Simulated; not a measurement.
# From J_ij to an ordering temperature, by hand: LaCoSi

Given the computed couplings of LaCoSi, work out by hand what they imply, and check the program's own numbers.

Program: an electronic-structure code. Level of theory: PBE; plane-wave spin-polarised DFT, collinear, default PAW files, exchange couplings from one run's states. Results are calculated unless marked as measured.

In doubt: couplings from runs with rigid moments are approximate, which bears on exchange couplings and what follows from them.

### Step 1. Starting point

Symmetry: P4/nmm, No. 129, tetragonal system. Conventional cell: a = 4.061 Å, b = 4.061 Å, c = 7.304 Å, α = 90.00°, β = 90.00°, γ = 90.00°. Nearest to La lie 4 Co at 3.01 Å and 5 Si at 3.08 to 3.35 Å. Co has 4 Si at 2.32 Å and 4 Co at 2.87 Å and 4 La at 3.01 Å nearest. Nearest to Si lie 4 Co at 2.32 Å and 5 La at 3.08 to 3.35 Å. Farther neighbours are not listed.

As a file:

```cif
data_structure
_symmetry_space_group_name_H-M 'P 1'
_symmetry_Int_Tables_number 1
_cell_length_a 4.0611
_cell_length_b 4.0611
_cell_length_c 7.3043
_cell_angle_alpha 90.000
_cell_angle_beta 90.000
_cell_angle_gamma 90.000
_cell_volume 120.47
loop_
_atom_site_label
_atom_site_type_symbol
_atom_site_fract_x
_atom_site_fract_y
_atom_site_fract_z
_atom_site_occupancy
La1 La 0.00000 0.50000 0.30482 1
La2 La 0.50000 0.00000 0.69518 1
Co3 Co 0.00000 0.00000 0.00000 1
Co4 Co 0.50000 0.50000 0.00000 1
Si5 Si 0.00000 0.50000 0.84600 1
Si6 Si 0.50000 0.00000 0.15400 1
```

### Step 2. What the run gave

Contents of input.yaml:

```yaml
crystal:
  lattice:
    - [4.06113066, 0.0, 0.0]
    - [0.0, 4.06113066, 0.0]
    - [0.0, 0.0, 7.30427839]
  atoms:
    - { symbol: La, position: [0.0, 0.5, 0.30481981] }
    - { symbol: La, position: [0.5, 0.0, 0.69518019] }
    - { symbol: Co, position: [0.0, 0.0, 0.0], spin: 0.4 }
    - { symbol: Co, position: [0.5, 0.5, 0.0], spin: 0.4 }
    - { symbol: Si, position: [0.0, 0.5, 0.84599804] }
    - { symbol: Si, position: [0.5, 0.0, 0.15400196] }
magnetization:
  spin_polarized: true
kpoints:
  mp_grid: { grid: [10, 10, 6] }
  band_path:
    path:
      - [0.0, 0.0, 0.0]
      - [0.0, 0.5, 0.0]
      - [0.5, 0.5, 0.0]
      - [0.0, 0.0, 0.0]
      - [0.0, 0.0, 0.5]
      - [0.0, 0.5, 0.5]
      - [0.5, 0.5, 0.5]
    npoints: 11
hamiltonian:
  xc: pbe
scf:
  occupations: { method: fermi_dirac, width: 0.05 }
  lower_state_search: "off"
output:
  write_bands: true
  eigenstates:
    nscf_kmesh: { grid: [12, 12, 6] }
    top_band: c64
    exchange_couplings: { magnetic: [{ species: Co }] }
checkpoint:
  read: ground.run
```

Run with:

```bash
$ dft run input.yaml --threads 4 --pin off --max-ram 8192MiB --backend cpu --events-out ev --progress --plain --runs-dir out
```

Numbers of over 12 decimals in the logs are rounded to 6 here.

Output:

```text
[...]
k-point 0 ↑: bands = [... 28 lower, 11.4509, 11.6623, 11.7032, 12.3925, 12.6860, 12.8423, 13.6541, 14.1703, ... 3 higher]
  k-point 1 ↑: bands = [... 28 lower, 11.4732, 11.6623, 11.6902, 12.0920, 12.8787, 12.9623, 13.9600, 14.1938, ... 3 higher]
  k-point 2 ↑: bands = [... 28 lower, 11.5192, 11.6397, 11.6623, 11.7671, 13.0287, 13.2301, 14.2224, 14.2224, ... 3 higher]
  k-point 83 ↓: bands = [... 28 lower, 11.4065, 11.4065, 11.4988, 11.4988, 12.9342, 12.9342, 13.6033, 13.6033, ... 3 higher]
[key lines of the parts left out:]
SCF converged after 3 iterations
Magnetization: 0.7119 μB (32.3559 up, 31.6441 down)
Free energy (F): -24028.202370 eV
Fermi energy:    12.457939 eV
```

Run time: 12 min. Hardware: 4 threads of Intel Xeon Platinum 8559C (Emerald Rapids), shared host; peak memory 3.6 GiB.

This run about the ferromagnetic state, at constrained moments, gave the couplings below. The convention is E = −Σ J_ij e_i·e_j over ordered pairs of unit vectors, so every pair counts twice and J > 0 favours parallel moments. The Co atoms that carry the moments see the same couplings, so one of them stands for all; s is +1 for neighbours whose moment is parallel in this state and −1 for opposed ones.

```csv
distance (Å),neighbours z,s,J (meV)
2.87,4,+1,3.59
4.06,4,+1,-0.509
5.74,4,+1,1.85
6.42,8,+1,-0.19
7.30,2,+1,0.0455
7.85,8,+1,-0.00616
8.12,4,+1,-0.0805
8.36,8,+1,0.0064
8.61,4,+1,0.603
```

Shells beyond 8.61 Å are left out: from this cut on the running sum stays, over the next shells, within 2.5 % of the sum out to 11.7 Å, so closeness to the program's value is partly built in; the exercise shows the formula.

### Step 3. Mean-field temperature

Replace the neighbours of one spin by their thermal mean, ⟨e_j⟩ = s_j m ẑ. Since each pair enters the energy twice, the spin feels E = −h e_z with h = 2 J₀ m and J₀ = Σ z s J. A classical unit vector in this field has m = L(h/k_BT), and the Langevin function starts as L(x) ≈ x/3. A solution with m ≠ 0 first appears where 2 J₀/(3 k_BT) = 1.

| distance (Å) | z × s × J | term (meV) | running J₀ (meV) | 2 J₀/3k_B (K) |
| --- | --- | --- | --- | --- |
| 2.87 | 4 × (+1) × (3.59) | 14.4 | 14.4 | 111 |
| 4.06 | 4 × (+1) × (-0.509) | -2.04 | 12.3 | 95.3 |
| 5.74 | 4 × (+1) × (1.85) | 7.4 | 19.7 | 153 |
| 6.42 | 8 × (+1) × (-0.19) | -1.52 | 18.2 | 141 |
| 7.30 | 2 × (+1) × (0.0455) | 0.091 | 18.3 | 142 |
| 7.85 | 8 × (+1) × (-0.00616) | -0.0493 | 18.2 | 141 |
| 8.12 | 4 × (+1) × (-0.0805) | -0.322 | 17.9 | 139 |
| 8.36 | 8 × (+1) × (0.0064) | 0.0512 | 18.0 | 139 |
| 8.61 | 4 × (+1) × (0.603) | 2.41 | 20.4 | 158 |

With k_B = 0.08617 meV/K: T = 2 × 20.39 / (3 × 0.08617) = 158 K. The program, summing all shells, gives 158 K.

### Step 4. A check against total energies

The energy of a collinear order is −Σ z s J a spin, with the signs s of that order. Summed by program over every pair out to 11.7 Å, against the free energies of self-consistent runs at a smearing of 0.05 eV (meV a magnetic atom, above «ferro ++»; q in fractions of the reciprocal vectors of the smallest cell):

| typed order | from the couplings | self-consistent | largest moment (μB) |
| --- | --- | --- | --- |
| antiferro q=(1/2,1/2,0) +−+− | 10.5 | 15.1 | 0.35 |

### Step 5. Summary of results

```json
{
 "J₀ from the table": "20.4 meV",
 "mean-field temperature by hand": "158 K",
 "mean-field temperature of the program": "158 K"
}
```

In words: The table gives J₀ = 20.4 meV and a mean-field temperature of 158 K, 0.034 % from the program's value. Summed by distance, the neighbours at 2.87 Å support the order most, with 14.4 meV. The negative terms, 4 of 9, work against the order and lower J₀ by 3.93 meV together. The couplings miss the energies of the other orders by up to 31 %; leaving out the last 1 Å of pairs moves the sums by up to 0.0410 meV. Fluctuations lower the estimate: 98.9 K by Tyablikov, against 158 K in mean field.

What this leaves open: In sibling runs with other settings (the kind of rotation; 1 of 1 at rigid moments) this order has 170 K in mean field. This exercise is set only for crystals whose listed pairs give the program's mean-field value within 4 %, so that agreement is no test of the method. Temperatures are for classical spins of fixed length. Moments collapsed or turned in other starts, so a Heisenberg model is a rough guide here. The cell is a computed entry of a database, at its computed volume; whether it is the phase that this substance takes at low temperature was not checked, so the results belong to this structure alone. Left out of this account: 7 Monte Carlo runs that failed a check (kept pairs that miss the full mean field or do not join the spins in all directions, a cold end out of equilibrium, or a doubtful anisotropy). The program's own search for lower states was off in the run that this rests on.

[Logs and program files are shortened in this print: banners, set-up blocks, solver, clock and traceback lines can be left out without a mark of their own.]

[Logs are printed without paths, hosts, clocks, repeated set-up lines and the standing remarks that a program may print on its own settings, such as how far it seeks lower states.]

[Hosts, paths, dates, database ids (printed as entryN), source tags and the programs' standing remarks are cut or masked in the printed files.]

[Where a cell is said to come from a database of computed structures, the database is the Materials Project.]
